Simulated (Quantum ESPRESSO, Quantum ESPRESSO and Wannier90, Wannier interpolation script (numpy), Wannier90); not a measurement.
# Ag: Hall response under strain

Aim: follow the Hall conductivities of Ag as the cell is strained.

Program: Quantum ESPRESSO and Wannier90. Level of theory: PBE, plane waves, spinors with spin–orbit coupling; Wannier interpolation. Results are calculated unless marked as measured.

### 1. The structure

The structure is cubic, space group Fm-3m (No. 225). Conventional cell: a = 4.085 Å, b = 4.085 Å, c = 4.085 Å, α = 90.00°, β = 90.00°, γ = 90.00°. Nearest to Ag lie 12 Ag at 2.89 Å.

The cell is taken from the Crystallography Open Database. 

### 2. SCF on spinors, Quantum ESPRESSO

Without spin–orbit coupling the spin Hall conductivity of a non-magnetic crystal vanishes, so the run uses two-component states. It also sets the energy scale for the windows of the Wannier step.

The input, scf.in:

```
&control
  calculation = 'scf', prefix = 'w', outdir = './tmp', pseudo_dir = './pseudo'
/
&system
  ibrav = 0, nat = 1, ntyp = 1
  ecutwfc = 70
  occupations = 'smearing', smearing = 'fd', degauss = 0.003675
  nbnd = 29
  noncolin = .true., lspinorb = .true.
/
&electrons
  conv_thr = 1e-09, mixing_beta = 0.4, mixing_mode = 'plain', electron_maxstep = 100
/
CELL_PARAMETERS angstrom
 0.00000000 2.04275000 2.04275000
 2.04275000 0.00000000 2.04275000
 2.04275000 2.04275000 0.00000000
ATOMIC_SPECIES
 Ag 1.0 Ag.upf
ATOMIC_POSITIONS crystal
 Ag 0.00000000 0.00000000 0.00000000
K_POINTS automatic
 9 9 9 0 0 0
```

Command:

```bash
$ OMP_NUM_THREADS=1 mpirun -n 4 pw.x -nk 4 -in scf.in > scf.out
```

Log:

```text
[excerpt: banner, timings and solver notes left out]
Program PWSCF v.7.5 starts
     bravais-lattice index     =            0
     lattice parameter (alat)  =       5.4592  a.u.
     unit-cell volume          =     115.0462 (a.u.)^3
     number of atoms/cell      =            1
     number of atomic types    =            1
     number of electrons       =        19.00
     number of Kohn-Sham states=           29
[...]
Called by electrons:
     Called by c_bands:
     Called by *egterg:
     Called by h_psi:
                                        0.00s GPU  (     445 calls)
     General routines
     Parallel routines
=------------------------------------------------------------------------------=
   JOB DONE.
=------------------------------------------------------------------------------=
=------------------------------------------------------------------------------=
   JOB DONE.
=------------------------------------------------------------------------------=
[key lines of the parts left out:]
!    total energy              =    -310.00700184 Ry
the Fermi energy is    17.7581 ev
convergence has been achieved in  14 iterations
```

Wall time 15 s (4 MPI ranks of Arm Neoverse V1, shared host); 58 s of CPU time.

Numbers from this step:

* Fermi energy: 17.76 eV

The run, held to time reversal, converged; its Fermi energy lies at 17.76 eV on this program's zero.

### 3. States on the Wannier mesh

This interface needs every point of a uniform mesh, without symmetry, and many empty states for the outer window.

The input, nscf.in:

```
&control
  calculation = 'nscf', prefix = 'w', outdir = './tmp', pseudo_dir = './pseudo', verbosity = 'low'
/
&system
  ibrav = 0, nat = 1, ntyp = 1
  ecutwfc = 70
  occupations = 'smearing', smearing = 'fd', degauss = 0.003675
  nbnd = 46
  noncolin = .true., lspinorb = .true.
  nosym = .true., noinv = .true.
/
&electrons
  conv_thr = 1e-09, mixing_beta = 0.4, mixing_mode = 'plain', electron_maxstep = 100, diago_full_acc = .true.
/
CELL_PARAMETERS angstrom
 0.00000000 2.04275000 2.04275000
 2.04275000 0.00000000 2.04275000
 2.04275000 2.04275000 0.00000000
ATOMIC_SPECIES
 Ag 1.0 Ag.upf
ATOMIC_POSITIONS crystal
 Ag 0.00000000 0.00000000 0.00000000
K_POINTS crystal
216
 0.0000000000 0.0000000000 0.0000000000 0.00462963
 0.0000000000 0.0000000000 0.1666666667 0.00462963
 0.0000000000 0.0000000000 0.3333333333 0.00462963
 ... (the rest of the uniform mesh)
```

Command:

```bash
$ OMP_NUM_THREADS=1 mpirun -n 4 pw.x -nk 4 -in nscf.in > nscf.out
```

Log:

```text
[excerpt: banner, timings and solver notes left out]
[banner, memory and clock lines left out]
     bravais-lattice index     =            0
     lattice parameter (alat)  =       5.4592  a.u.
     unit-cell volume          =     115.0462 (a.u.)^3
     number of atoms/cell      =            1
     number of atomic types    =            1
     number of electrons       =        19.00
     number of Kohn-Sham states=           46
     kinetic-energy cutoff     =      70.0000  Ry
     charge density cutoff     =     280.0000  Ry
[...]
Dense  grid:     9185 G-vectors     FFT dimensions: (  30,  30,  30)
     The potential is recalculated from file :
     ./tmp/w.save/charge-density
     Starting wfcs are   20 randomized atomic wfcs +   26 random wfcs
     Band Structure Calculation
     End of band structure calculation
     Number of k-points >= 100: set verbosity='high' to print the bands.
     the Fermi energy is    17.2958 ev
     (compare with:    17.7581 eV, computed in scf)
     XML data file, pseudopotentials, collected wavefunctions
                                        0.00s GPU  (    1525 calls)
                                        0.00s GPU  (    1525 calls)
```

Run time: 59 s. Hardware: 4 MPI ranks; 3.9 min of CPU time.

### 4. Overlaps, projections and spin matrices

Overlaps between neighbouring points give spreads and the position operator; the spin matrices serve the spin current.

The input, pw2wan.in:

```
&inputpp
  outdir = './tmp', prefix = 'w', seedname = 'w'
  write_mmn = .true., write_amn = .true., write_spn = .true., spn_formatted = .true.
/
```

Command:

```bash
$ OMP_NUM_THREADS=1 mpirun -n 4 pw2wannier90.x -in pw2wan.in > pw2wannier90.out
```

Log:

```text
[excerpt: banner, timings and solver notes left out]
[banner, memory and clock lines left out]
     Reading nscf_save data
     ./tmp/w.save/
     IMPORTANT: XC functional enforced from input :
     Exchange-correlation= PBE
                           (   1   4   3   4   0   0   0)
     Any further DFT definition will be discarded
     Please, verify this is what you really want
     Reading collected, re-writing distributed wavefunctions
      Spin CASE ( non-collinear )
  Wannier mode is: standalone
  -----------------
  *** Reading nnkp
  -----------------
[...]
0.000000    0.000000    0.000000  1  1  1    1.000000
[... cut ...]
  *** Compute  A projections
  Number of local k points =      216
  AMN calculated
  ---------------
  *** Compute  M
  ---------------
  Number of local k points =      216
  MMN calculated
  ------------------
  *** Compute  Spin
  ------------------
  Number of local k points =      216
  SPIN calculated
  *** Orbital terms are not computed
  *** SHC terms are not computed
  ----------------
  *** Write bands
  ----------------
  *** Plot info is not printed
  *** Parity info is not printed
  ------------
  *** Stop pp
  ------------
     Internal routines:
     Internal routines:
```

Wall time 22 s (4 MPI ranks).

### 5. Wannier90

The subspace is chosen for smoothness across the zone with the frozen states kept; with no localisation steps the functions are the projections of the trial orbitals on that subspace.

The input, w.win:

```
num_wann = 18
num_bands = 38
exclude_bands = 1-8
dis_win_max = 51.84
dis_froz_max = 20.76
dis_num_iter = 100
dis_conv_tol = 1e-7
dis_mix_ratio = 0.8
num_iter = 0
conv_tol = 1e-6
conv_window = 4
num_print_cycles = 50
guiding_centres = true
spinors = true
spn_formatted = true
write_u_matrices = true
begin projections
f=0.000000,0.000000,0.000000:s;p;d
end projections
begin unit_cell_cart
ang
 0.00000000 2.04275000 2.04275000
 2.04275000 0.00000000 2.04275000
 2.04275000 2.04275000 0.00000000
end unit_cell_cart
begin atoms_frac
Ag 0.00000000 0.00000000 0.00000000
end atoms_frac
mp_grid = 6 6 6
begin kpoints
 0.0000000000 0.0000000000 0.0000000000
 0.0000000000 0.0000000000 0.1666666667
 0.0000000000 0.0000000000 0.3333333333
 ... (the rest of the uniform mesh)
end kpoints
```

Command:

```bash
$ OMP_NUM_THREADS=1 mpirun -n 4 wannier90.x w > wannier90.out
```

Log:

```text
[excerpt: banners, tables of k-points and intermediate centres left out]
                                    SYSTEM
                                    ------
                              Lattice Vectors (Ang)
                    a_1     0.000000   2.042750   2.042750
                    a_2     2.042750   0.000000   2.042750
                    a_3     2.042750   2.042750   0.000000
                   Unit Cell Volume:      17.04809  (Ang^3)
                        Reciprocal-Space Vectors (Ang^-1)
                    b_1    -1.537923   1.537923   1.537923
[...]
 All done: wannier90 exiting
```

Numbers from this step:

- gauge-invariant spread: 13.83 Å²
- diagonal spread: 2.14e-4 Å²
- off-diagonal spread: 10.52 Å²
- total spread: 24.35 Å²

Interpolated by postw90 (geninterp) along a path through the zone, the model misses the run's bands near the Fermi energy by 66 meV r.m.s. (130 meV at most).

### 6. Sums over the zone

The spin Berry curvature peaks sharply where spin–orbit coupling splits states near the Fermi energy, so the sum is repeated on finer meshes, and a temperature smooths the occupation step.

A script takes Wannier90's subspace and gauge as they are, with no iterations of its own, and reads the exact spin matrices. Pairs of states closer than 0.02 eV are damped in the spin and orbital sums (the key broadening serves the optics alone). Meshes are rounded to multiples of the Wannier mesh, and the results are averaged over the point group, which imposes its zeros and equalities. 

The input, berry.in:

```
seed = w
model = wannier90
reduce_mesh = true
fermi_energy = 17.75808
temperature = 300
threads = 4
electrons = 11
meshes = 42 42 42  90 90 90  132 132 132
outer_window = 9.47 51.84
frozen_window = 9.47 20.76
broadening = 0.2
```

Command:

```bash
$ python berry.py berry.in
```

Log:

```text
Wannier interpolation of Berry-phase quantities

 bands 38, functions 18, k-points 216 (6 6 6), neighbours 8
 states in the outer window: 24 to 36; frozen: 10 to 12
 subspace: Omega_I = 13.8342 A^2 [...]; least singular value of the projections 2.26e-01; [...]; share on the trial orbitals 0.9906
 total spread 24.3513 A^2
   n      centre (A)                     spread (A^2)
   1    0.0000    0.0000    0.0000     2.0559
   2    0.0000    0.0000    0.0000     2.0559
   3    0.0000    0.0000    0.0000     2.2709
   4    0.0000    0.0000    0.0000     2.2709
   5    0.0000    0.0000    0.0000     2.2710
   6    0.0000    0.0000    0.0000     2.2710
[...]
sums are averaged over 96 operations of the point group (48 with time reversal)
 Fermi level of the model for 11 electrons at 300 K: 17.4953 eV (-263 meV from the typed one)
 model ready after 4 s

 anomalous Hall conductivity at the Fermi level (S/cm)
   mesh            T = 0: yz          zx          xy    |  T: yz          zx          xy       seconds   points summed
   42   42   42          0.0         0.0         0.0  |         0.0         0.0         0.0      10.9     74088
   90   90   90          0.0         0.0         0.0  |         0.0         0.0         0.0       4.0     25920
  132  132  132          0.0         0.0         0.0  |         0.0         0.0         0.0      10.5     70848
 mesh 42 42 42: spin Hall z:xy x:yz y:zx      56.7      56.7      56.7; orbital    -555.4    -555.4    -555.4; Nernst   0.000   0.000   0.000
 mesh 90 90 90: spin Hall z:xy x:yz y:zx      56.7      56.7      56.7; orbital    -555.3    -555.3    -555.3; Nernst   0.000   0.000   0.000
 mesh 132 132 132: spin Hall z:xy x:yz y:zx      56.7      56.7      56.7; orbital    -555.5    -555.5    -555.5; Nernst   0.000   0.000   0.000
 largest part removed by the averaging on the shifted mesh 42 42 42 (noise of model and mesh): ahc 0, shc 0, ohc 1

 at the Fermi level, T = 300 K: states below 11.000, density of states 0.270 /eV a cell
[...]
plasma energies xx yy zz (eV):    9.014    9.014    9.014
[...]
spin Hall conductivity ((hbar/e) S/cm); rows current, columns field
   x         0.0        0.0        0.0
             0.0        0.0       56.7
             0.0      -56.7        0.0
   y         0.0        0.0      -56.7
             0.0        0.0        0.0
            56.7        0.0        0.0
   z         0.0       56.7        0.0
           -56.7        0.0        0.0
             0.0        0.0        0.0
 orbital (atom-centred) Hall conductivity ((hbar/e) S/cm); rows current, columns field
   x         0.0        0.0        0.0
             0.0        0.0     -555.5
             0.0      555.5        0.0
   y         0.0        0.0      555.5
             0.0        0.0        0.0
          -555.5        0.0        0.0
   z         0.0     -555.5        0.0
           555.5        0.0        0.0
             0.0        0.0        0.0
[...]
done after 29 s
```

Wall time 30 s (4 threads); peak memory 0.26 GiB.

The model misses the run's bands near the Fermi energy by more than 50 meV r.m.s. or 400 meV, so its sums are not taken as properties.

Read from the output:

```yaml
least_singular_value_of_the_projections: 0.2256
miss_along_the_path_near_the_fermi_energy_r_m_s: 0.0663 eV
miss_along_the_path_near_the_fermi_energy_largest: 0.1304 eV
```

[end of part 1 of 2]

[Logs and program files are shortened in this print: banners, set-up blocks, solver, clock and traceback lines can be left out without a mark of their own.]

[Logs are printed without paths, hosts, clocks, repeated set-up lines and the standing remarks that a program may print on its own settings, such as how far it seeks lower states.]

[Hosts, paths, dates, database ids (printed as entryN), source tags and the programs' standing remarks are cut or masked in the printed files.]

[Where a cell is said to come from a database of computed structures, the database is the Materials Project.]

[Lattice constants of own cells that a recipe calls measured were typed without a cited source.]
